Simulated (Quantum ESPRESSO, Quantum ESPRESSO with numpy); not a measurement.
## MgSe: electron mobility, acoustic against temperature, fitted and tested on a withheld row

The database entry behind the starting cell differs from later determinations by our own check (0.1 to 0.3 % short, probably kX units), so it need not match the best structure at ambient conditions.

System: MgSe, 1 Mg and 1 Se in the cell, space group Fm-3m. Cell as run: a = 3.854, b = 3.854, c = 3.854 Å, angles 60.0, 60.0, 60.0°, 2 atoms. From the study “What limits the mobility in MgSe”.

Method: DFT PBEsol, scalar-relativistic, plane waves, PseudoDojo norm-conserving pseudopotentials (Quantum ESPRESSO 7.5). Settings shared by all rows: cutoff 86 Ry, fixed occupations. The continuum model cannot tell whether a carrier traps itself on a few atoms, as holes do in many halides and oxides. Two models stand side by side: the polaron model dresses the carrier and counts polar modes alone, while the relaxation-time model keeps the bare mass and adds acoustic and impurity scattering, so their mobilities need not agree. Hellwarth's formula also reads low where kT is well under the phonon energy, by about 3kT/2ħω. These are closed-form models on parabolic, isotropic bands, good for trends.

Models at n = N_ionised = 1e16 cm^-3; no intervalley or optical deformation scattering.

The table, with one value held back:

```csv
temperature (K),"electron mobility, acoustic (cm²/Vs)"
100,85600
150,46600
200,?
300,16500
400,10700
500,7660
700,4630
```

**Question.** Fit the rows given and predict the electron mobility, acoustic at temperature = 200 K.

**Law.** Phonon-limited mobilities often follow a power of the temperature over a limited range, a straight line of ln μ against ln T. Only rows from 200 K up are used. In symbols, ln μ = c0 + c1 ln T, with electron mobility, acoustic in cm²/Vs.

**Fit.** Least squares on 4 rows: the means are 6.11525 for ln T and 9.0933 for ln μ; the sums about the means are Sxx = 0.384441 and Sxy = -0.576513. So c1 = Sxy/Sxx = -1.4996 and c0 = 9.0933 − c1 × 6.11525 = 18.264.

```
temperature (K)    ln T    ln μ  computed      fit  computed − fit
            300  5.7038  9.7111     16500  16491.2             8.8
            400  5.9915  9.2780     10700  10712.3           -12.3
            500  6.2146  8.9438      7660   7666.3            -6.3
            700  6.5511  8.4403      4630   4628.4             1.6
```

The exponent is c1 = -1.5, so μ goes as T^-1.5 over this range. This recovers the T^(−3/2) law that the deformation-potential formula has built in.

**Prediction.** At temperature = 200 K, ln T = 5.2983, the fit gives ln μ = 10.3187, so the law predicts 30292.9 cm²/Vs. The computed value is 30300 cm²/Vs, 7.1 above the prediction (under 0.1 % of it). The row lies beyond the fitted rows, so this is an extrapolation.

Wall times in the study that this comes from, which may hold more runs than are used here (PBEsol, MgSe, 2 atoms, cutoff 86 Ry), on shared hosts:

| program | run | k-mesh | dense mesh | hardware | runs | wall time |
| --- | --- | --- | --- | --- | --- | --- |
| Quantum ESPRESSO's pw.x | SCF | 6×6×6 | – | 4 MPI ranks of Intel Xeon 6975P-C (Granite Rapids) | 1 | 2.8 s |
| Quantum ESPRESSO's pw.x | SCF | 8×8×8 | – | 4 MPI ranks of Intel Xeon 6975P-C (Granite Rapids) | 7 | 5 to 8.7 s each |
| Quantum ESPRESSO's pw.x | states at fixed density | 20×20×20 | 20×20×20 | 4 MPI ranks of Intel Xeon 6975P-C (Granite Rapids) | 1 | 22 s |
| Quantum ESPRESSO's pw.x | bands at fixed density | – | – | 4 MPI ranks of Intel Xeon 6975P-C (Granite Rapids) | 7 | 1.3 to 14 s each |
| Quantum ESPRESSO's ph.x | phonons by linear response | 8×8×8 | – | 4 MPI ranks of Intel Xeon 6975P-C (Granite Rapids) | 1 | 1.7 min |
| Quantum ESPRESSO's dynmat.x | zone-centre modes, IR and Raman | 8×8×8 | – | 1 thread of Intel Xeon 6975P-C (Granite Rapids) | 2 | 0.63 to 0.65 s each |

Each time is that of one step. Some steps read the files of earlier runs, which need not all be listed here.

[Launcher and loader lines and one remark on files are left out of these logs.]

[Logs are printed without paths, hosts, clocks, repeated set-up lines and the standing remarks that a program may print on its own settings, such as how far it seeks lower states.]

[Hosts, paths, dates, database ids (printed as entryN), source tags and the programs' standing remarks are cut or masked in the printed files.]
